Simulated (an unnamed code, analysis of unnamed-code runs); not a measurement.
# V_Si-P_Si in Si (Fd-3m), charge −1, part 2 of 2

How does the lattice of Si (Fd-3m) respond to V_Si-P_Si at charge −1, and which states lie at the filling edge? The model is a cell of 216 host atoms with 1 site emptied and 1 P put on a site of the host.

unnamed code; plane-wave PAW DFT, LDA; relaxation and single points of a defect supercell at fixed charge in a uniform background.

So far: Starting point; Relaxing the atoms, LDA.

## 3. Single point on the relaxed structure

Level of this step: plane-wave PAW DFT, LDA; single point of a charged defect supercell on the structure relaxed with LDA (unnamed code).

This run also reports how far each state near the gap is spread, and the spin density at the nuclei.

The input, qm1_M2.point/input.yaml:

```yaml
crystal:
  checkpoint: "../qm1_M2.relax_smeared.run"
  host: checkpoint
total_charge: -1
basis:
  ecutwfc: 420
  xc_grid: 2
hamiltonian:
  xc: lda
kpoints:
  mp_grid: { grid: [1, 1, 1] }
magnetization:
  spin_polarized: true
  initial_magnetization: 2
  spin_locking: { lock_magnetization: hard }
scf:
  occupations: { method: fermi_dirac, width: 0.01 }
  max_iter: 60
output:
  forces: true
  eigenvalues: true
  charged_corrections:
    epsilon: 13.23
    static_epsilon: 13.23
    defect_position: [0.416667, 0.416667, 0.416667]
  eigenstates: { localisation: true }
  populations: true
  efg: {}
  band_densities: [{ bands: [v1, v1] }, { bands: [c1, c1] }]
  write_density: true
  write_potential: true
  volumetric_format: npy
checkpoint:
  write: "../qm1_M2.point.run"
  compress: false
  write_wavefunctions: false
  write_every: 100000
```

On the command line:

```sh
$ dft run input.yaml --threads 4 --pin off --max-ram 18841MiB --backend cpu --events-out ev --progress --plain --runs-dir out
```

Numbers of over 12 decimals in the logs are rounded to 6 here.

The program printed:

```text
[...]
crystal.checkpoint: the structure is that of <dir>, a `relax` run, at its step 8: its result, under lda at a charge of -1 e; 215 atoms read, 0 with a starting moment; no density is read with it (checkpoint.read); crystal.structure_sha256 for this input is
[...]
Crystal: 215 atoms, lattice volume = 4256.168 Å³
Basis set: ecut = 420 eV, 83119 PW (Γ), exchange–correlation on 240×240×240 points (8 copies of the dense FFT grid, shifted against one another)
Bands: 647, of which v1, the nominal top of the filled ones, is band 431 counted from 1 (430 counted from 0)
Symmetry: 1 space group operations
[...]
k-points: 1
[...]
Starting moments: Σ|m| = 2 μB on 215 of 215 sites
[...]
SCF iter   1: F=—  HF=-130993.072532 eV  |F-HF|=—  |Δ(HF+E_count)|=         —  Δρ=2.35e-2 (↑2.35e-2 ↓2.35e-2)  dr2=9.00e1  dr2_m=5.96e-2  M=2.000 μB ∫|m|=2.004 μB  β_m=0.30  ethr=3.10e-3  ⟨swp⟩=9.0  Hψ=7880  notcnv=0  defer=92
[...]
SCF iter  10: F=-130964.102137 eV  HF=-130964.102137 eV  |F-HF|=2.04e-9  |Δ(HF+E_count)|=   7.00e-8  Δρ=2.04e-7 (↑2.02e-7 ↓2.04e-7)  dr2=1.01e-8  dr2_m=7.89e-11  M=2.000 μB ∫|m|=2.096 μB  ethr=1.14e-11  ⟨swp⟩=8.0  Hψ=6142  notcnv=0
SCF 1 converged in 10 iterations: F = -130964.102137 eV  dr2 = 1.01e-8
[...]
SCF converged after 10 iterations
Stability checked in part: among states of this total moment the steps that led to this state did not find it unstable. No probe was made; neither looks for a lower state of another moment (fixed_total_moment; see scf.lower_state_search)
Magnetization: 2.0000 μB (432.0000 up, 430.0000 down)
Absolute magnetization: 2.0989 μB (∫|ρ↑−ρ↓|, with the PAW one-centre terms)
[...]
Per-site moments (μB) at R_I (Å): [(0.00124432, 0.964120), (0.000153512, 0.963308), (0.000145412, 0.963281), [... 212 left out ...]
Free energy (F): -130964.102137 eV
[...]
Internal energy: -130964.101974 eV  (E = F + TS)
E sigma→0 (E₀):  -130964.102055 eV
Entropy (-TS):   -0.000163 eV (-0.001 meV/atom)
Fermi energy:    6.652777 (↑ 6.660442, ↓ 6.478364) eV
[...]
--- Forces (eV/Å), atoms counted from 1 ---
  atom   1  Si     0.00006883     0.00010770     0.00005454
  atom   2  Si    -0.00020437    -0.00051066    -0.00036741
  [... 36 atoms left out ...]
  atom  39  Si     0.00091202     0.00140453    -0.00094113
  atom  40  Si     0.00081754    -0.00058939     0.00106620
  [... 45 atoms left out ...]
  atom  86  Si    -0.00138624    -0.00135607     0.00051110
  [... 1 atom left out ...]
  atom  88  Si     0.00073050    -0.00106356    -0.00014597
  [... 13 atoms left out ...]
  atom 102  Si    -0.00143590     0.00017057    -0.00091075
  atom 103  Si     0.00110008     0.00031970    -0.00111089
  [... 1 atom left out ...]
  atom 105  P      0.00412012     0.00391163     0.00305085
  atom 106  Si    -0.00633232     0.00325081     0.00378622
  atom 107  Si     0.00055930     0.00415409    -0.00392707
  atom 108  Si     0.00141969    -0.00453120     0.00362796
  [... 107 atoms left out ...]
  max |Σ_I F_I| component: 7.73e-7 eV/Å
--- PAW observables at the nuclei: V_zz in 10²¹ V/m², potentials from the cell's mean, atoms counted from 1 ---
  [... 76 lines on atoms farther from the defect left out ...]
  atom  39  Si V_zz =    +0.837566   η = 0.4370   by run symmetry: allowed
            electrostatic potential = -1358.937767 V   contact ρ = 12692.423689 e/Å³   contact ρ_s (e/Å³): all electrons +0.269202, valence +0.276089
  atom  40  Si V_zz =    +0.836932   η = 0.4396   by run symmetry: allowed
[...]
atom  86  Si V_zz =    +0.831655   η = 0.4946   by run symmetry: allowed
[...]
atom  88  Si V_zz =    +0.842740   η = 0.4725   by run symmetry: allowed
[...]
atom 102  Si V_zz =    +0.830244   η = 0.4924   by run symmetry: allowed
[...]
atom 103  Si V_zz =    +0.844656   η = 0.4683   by run symmetry: allowed
[...]
atom 105  P  V_zz =    -6.230416   η = 0.0017   by run symmetry: allowed
[...]
atom 106  Si V_zz =    +1.954828   η = 0.6116   by run symmetry: allowed
[...]
atom 107  Si V_zz =    +1.973965   η = 0.5809   by run symmetry: allowed
[...]
atom 108  Si V_zz =    +1.973709   η = 0.5833   by run symmetry: allowed
[...]
--- Charged-cell corrections in eV (Makov–Payne, q = -1.000 e, ε = 13.230) ---
[...]
E_corr1          = +0.095278  (monopole, q²α_M/2εL)
[...]
--- Band table (eV) ---
[...]
--- Löwdin populations: 215 sites ---
  site symbol       q [e]    m [muB]
     0     Si      3.9678     0.0034
     1     Si      3.9670     0.0002
  [... 36 atoms left out ...]
    38     Si      3.9654     0.0453
    39     Si      3.9654     0.0452
  [... 45 atoms left out ...]
    85     Si      3.9647     0.0427
  [... 1 atom left out ...]
    87     Si      3.9648     0.0432
  [... 13 atoms left out ...]
   101     Si      3.9647     0.0429
   102     Si      3.9649     0.0433
  [... 1 atom left out ...]
   104      P      5.1086     0.0024
   105     Si      4.0334     0.2883
   106     Si      4.0335     0.2971
   107     Si      4.0334     0.2965
  [... 107 atoms left out ...]
  spilling = 0.009203 (of n_electrons = 862.000000)
--- Band densities, each state counted as filled ---
  window                                       electrons  max residual (eV)  cut levels
  bands: [v1, v1]                    1.000000 + 1.000000             1.7e-4           0
  bands: [c1, c1]                    1.000000 + 1.000000             4.7e-4           0
```

Elapsed: 5.9 min, on 4 threads of Arm Neoverse V2, shared host; peak memory 11 GiB; 23 min of CPU time.

Reading the cycles: dr2 is the Hartree energy of the density residual (eV), the measure of convergence; HF is the Harris–Foulkes estimate of the energy, which meets the free energy F at convergence.

From eigenstates.tsv, first k-point; energies on the run's zero. The participation number counts the atoms that a state is spread over, of 215; bands count from 0.

```csv
spin,band,energy (eV),occupation,participation,largest share on,share
down,424,5.656,1.00,136.5,Si109,0.02
down,425,5.711,1.00,113.5,Si112,0.02
down,426,5.794,1.00,54.6,P105,0.11
down,427,6.096,1.00,178.7,Si107,0.02
down,428,6.097,1.00,180.3,Si106,0.02
down,429,6.239,1.00,161.8,P105,0.04
down,430,6.723,0.00,58.3,Si107,0.08
down,431,6.729,0.00,72.2,Si106,0.08
down,432,6.747,0.00,192.7,Si5,0.01
down,433,6.753,0.00,199.3,Si148,0.01
down,434,6.753,0.00,198.5,Si70,0.01
up,426,5.763,1.00,55.8,P105,0.11
up,427,6.068,1.00,151.0,Si107,0.03
up,428,6.070,1.00,155.2,Si106,0.04
up,429,6.225,1.00,174.5,P105,0.03
up,430,6.575,1.00,21.0,Si107,0.14
up,431,6.588,1.00,21.2,Si106,0.17
up,432,6.740,0.00,193.3,Si78,0.01
up,433,6.745,0.00,205.8,Si27,0.01
up,434,6.746,0.00,205.1,Si74,0.01
up,435,6.761,0.00,176.0,Si166,0.01
up,436,6.762,0.00,172.9,Si70,0.01
```

Under LDA at the zone centre alone, the highest filled state is spin up, spread over 21 of 215 atoms, and the lowest empty one, 0.14 eV above it, is spin down, spread over 58 of 215 atoms.

Löwdin populations of the atoms near the centre, and their excess over far atoms of the same element, which can also hold differences between inequivalent host sites (the log counts sites from 0):

```csv
atom,distance from the centre (Å),electrons,excess
Si106,1.97,4.033,0.066
Si108,1.98,4.033,0.066
Si107,1.99,4.033,0.066
P105,2.25,5.109,-
Si103,3.67,3.965,-0.002
Si40,3.67,3.965,-0.002
Si39,3.67,3.965,-0.002
Si88,3.67,3.965,-0.002
```

The largest moments in the atoms' spheres: Si107 0.12, Si108 0.12, Si106 0.12, Si39 0.02, Si40 0.02, Si103 0.02 μB.

Isotropic hyperfine couplings from the contact spin densities (Fermi contact term with core polarisation, no dipolar part), the largest:

```csv
atom,isotope,distance from the centre (Å),contact spin density (e/Å³),A (MHz)
Si106,29Si,1.97,3.43,-225.6
Si108,29Si,1.98,3.35,-220.6
Si107,29Si,1.99,3.35,-220.3
Si39,29Si,3.67,0.269,-17.7
Si40,29Si,3.67,0.268,-17.7
Si103,29Si,3.67,0.259,-17.1
Si88,29Si,3.67,0.258,-17.0
Si102,29Si,3.68,0.252,-16.6
Si86,29Si,3.68,0.251,-16.5
P105,31P,2.25,-0.0907,-12.2
```

Spin density in the ac plane at fractional y = 0.417, through the centre, with atoms of Si within 0.45 Å of it.

Ten even steps from '0' (-0.07 × 1e-2 e/Å³) to '9' (3.56 × 1e-2 e/Å³), each cell a mean:
```
00000000000000000000000000000000000000000000
00000000000000000000000000000000000000000000
00000000000000000000000000000000000000000000
00000000000000000000000000000000000000000000
00000000000000000000000000000000000000000000
00000000000000000000000000000000000000000000
00000000000000000000000000000000000000000000
00000000010000000000000000011000000000000000
00000001222000000000000000122110000000000000
00000001221001000000000000011000000000000000
00000000000111000111110000000000000000000000
00000000001111134444663100000000000000000000
00000000000001478645897410000000000000000000
00000000000001243211355310000000000000000000
00000000000000010012565310000000000000000000
00000000000000000124674100000000000000000000
00000000000000000011221111100000000000000000
00000000000000000000001210000000000000000000
00000000000000000000000100222100000000000000
00000000000000000000000000122100000000000000
00000000000000000000000000000000000000000000
00000000000000000000000000000000000000000000
00000000000000000000000000000000000000000000
00000000000000000000000000000000000000000000
```
Columns run along a (16.2 Å), rows up along c (16.2 Å). Atoms in or near the plane, at fractional coordinates: Si at (0.08, 0.08), Si at (0.25, 0.25), Si at (0.08, 0.42), Si at (0.26, 0.58), Si at (0.09, 0.75), Si at (0.25, 0.92), Si at (0.42, 0.08), Si at (0.58, 0.26), Si at (0.58, 0.58), Si at (0.42, 0.75), Si at (0.58, 0.92), Si at (0.75, 0.09), Si at (0.92, 0.25), Si at (0.75, 0.42) and more.

Electrostatic potential energy in the ac plane at fractional y = 0.417, through the centre, with atoms of Si within 0.45 Å of it. With pseudopotentials it is smooth inside the atoms' cores, unlike the true potential.

Values in eV, 13 rows by 16 columns, each cell a mean:
```
  8   9   8 -11 -17   7   9   9  -1 -24   3   9   9   5 -21  -7
  8   9   8 -11 -17   7   9   9  -1 -24   3   9   9   5 -21  -7
  3 -13   4   8   9   6 -11  -2   8   9   8  -5  -9   7   9   8
 -3 -35   0   9   9   5 -30 -12   9  10   8 -17 -25   7   9   9
  8   8   7   4   0   7   8   8   5  -4   6   8   8   7  -4   2
  9  10   8 -17 -37   5  10   9  -7 -41   1   9  10   5 -36 -15
  6   2   7   6   5   6   8   5   5   6   7   4   3   7   6   7
 -6 -44  -1   9  10   9  10   9   8  10   8 -24 -32   7  10   9
  6   2   6   6   6   8  10   7   6   5   7   4   3   7   6   7
  9  10   8 -20 -32   6  10   9 -11 -41   2   9   9   5 -36 -15
  8   8   8   1  -2   7   8   8   5  -1   6   8   8   7  -4   2
 -3 -33   1   9   9   5 -30 -11   9  10   8 -19 -24   7   9   9
  2 -15   4   8   9   6 -12  -2   8   9   8  -5  -8   7   9   8
```
Columns run along a (16.2 Å; values clipped at the 3rd and 97th percentile), rows up along c (16.2 Å). Atoms in or near the plane, at fractional coordinates: Si at (0.08, 0.08), Si at (0.25, 0.25), Si at (0.08, 0.42), Si at (0.26, 0.58), Si at (0.09, 0.75), Si at (0.25, 0.92), Si at (0.42, 0.08), Si at (0.58, 0.26), Si at (0.58, 0.58), Si at (0.42, 0.75), Si at (0.58, 0.92), Si at (0.75, 0.09), Si at (0.92, 0.25), Si at (0.75, 0.42) and more.

Valence density in the ac plane at fractional y = 0.417, through the centre, with atoms of Si within 0.45 Å of it. It is the smooth field of the valence electrons, not physical close to the nuclei.

Ten even steps from '0' (0.03 e/Å³) to '9' (0.39 e/Å³), each cell a mean:
```
32111123578887432111124688886421111235788875
31000013795379520000024884498410000126963697
31000013797689521000024896698410000126986796
32222233566665432222234566665432222234566654
46788764211112357888753211112357888643211112
48844884100000269736973100001379537952000001
48966984200001269857963100001379768952100002
45666654322222345666543322223456666543222223
32111123467777532111124678875421111235788875
31000012697479631000025984597410000026973697
31000013697479731100136996697410000126986796
33222223567777653223456777665332222234566664
46888864321112343333455421112357888743211112
48844984100000111112333210001379537952000001
48966984200001111111233210001379769952100002
45666654332223332111344433333456666543222223
32111124688776532101135898886421111235788875
31000013796368520000025962597310000126963697
31000013697699621000125997896310000126986796
33222223455666433222334555544332222334566654
46888764211112357888753211112468888743211112
48844884100001269636963100001379437952000001
48966984100001269867963100001379769852100002
45666654322222345666543322223355666543222223
```
Columns run along a (16.2 Å), rows up along c (16.2 Å). Atoms in or near the plane, at fractional coordinates: Si at (0.08, 0.08), Si at (0.25, 0.25), Si at (0.08, 0.42), Si at (0.26, 0.58), Si at (0.09, 0.75), Si at (0.25, 0.92), Si at (0.42, 0.08), Si at (0.58, 0.26), Si at (0.58, 0.58), Si at (0.42, 0.75), Si at (0.58, 0.92), Si at (0.75, 0.09), Si at (0.92, 0.25), Si at (0.75, 0.42) and more.

From the caveats of place-levels on the LDA run of this state at the zone centre alone, each cut to its opening words:

- charge −1 (2 μB): it parts from the run at its places by a charge that spreads by about 3.2 Å along one vector (2.8 Å or more is wide), by the spins about the atoms, where the [...]
- charge −1 (2 μB): its only k-point is the zone centre, where a defect's energies can be off by tenths of an eV or more
- charge −1 (2 μB): its displacements don't fall off away from the defect: farther atoms stand 0.011 Å off the host's places

## 4. Outcome

```
charge                                                                 : −1
total moment                                                           : 2.00 μB, locked in the input
energy over the lowest state of this charge, uncorrected               : 0.21 eV
energy gained in the first finished relaxation of this state as set up : 4.05 eV, from the randomly displaced start
largest displacement from the ideal sites                              : 0.39 Å
atoms nearest to the centre                                            : Si 1.97, Si 1.98, Si 1.99, P 2.25, Si 3.67, Si 3.67, Si 3.67, Si 3.67, Si 3.68, Si 3.68 Å
correction by place-levels, image charge and alignment (LDA)           : 0.15 eV
highest filled state at the first k-point                              : spin up, spread over 21 of 215 atoms
lowest empty state at the first k-point                                : 0.14 eV above it, spin down, spread over 58 of 215 atoms
largest contact hyperfine coupling                                     : -226 MHz (29Si, Si106)
```

At charge −1 the cell relaxes by 4.05 eV from its start (a figure that depends in part on that start) in its first finished relaxation; after the last one (LDA) atoms stand up to 0.39 Å from the ideal sites; at the first k-point the highest filled state is spread over 21 of 215 atoms and the lowest empty one lies 0.14 eV above it. place-levels (LDA) holds charge −1 at 0 μB (lowest) and 2 μB (0.22 eV over the lowest), and puts (0/−1) at 0.38 eV above the valence top, with a gap of 0.44 eV. Another run of this charge, with another spin or start, lies 0.21 eV lower under LDA at the zone centre alone, so this is not the ground state. The energy fell by 4.049 eV from the randomly displaced start; against the sites as typed, Si106 ends farthest off, by 0.39 Å, once the mean shift is taken out. What this leaves open: LDA makes the gap too small and tends to spread out bound carriers.

[Logs are printed without paths, hosts, clocks, repeated set-up lines and the standing remarks that a program may print on its own settings, such as how far it seeks lower states.]

[Hosts, paths, dates, database ids (printed as entryN), source tags and the programs' standing remarks are cut or masked in the printed files.]

[A defect's name tells the site on which it was built; relaxed atoms can leave that site.]

[For some hosts the program warned that the k-mesh of the response run may be too coarse for force constants and the static dielectric constant; such warnings are not shown here.]
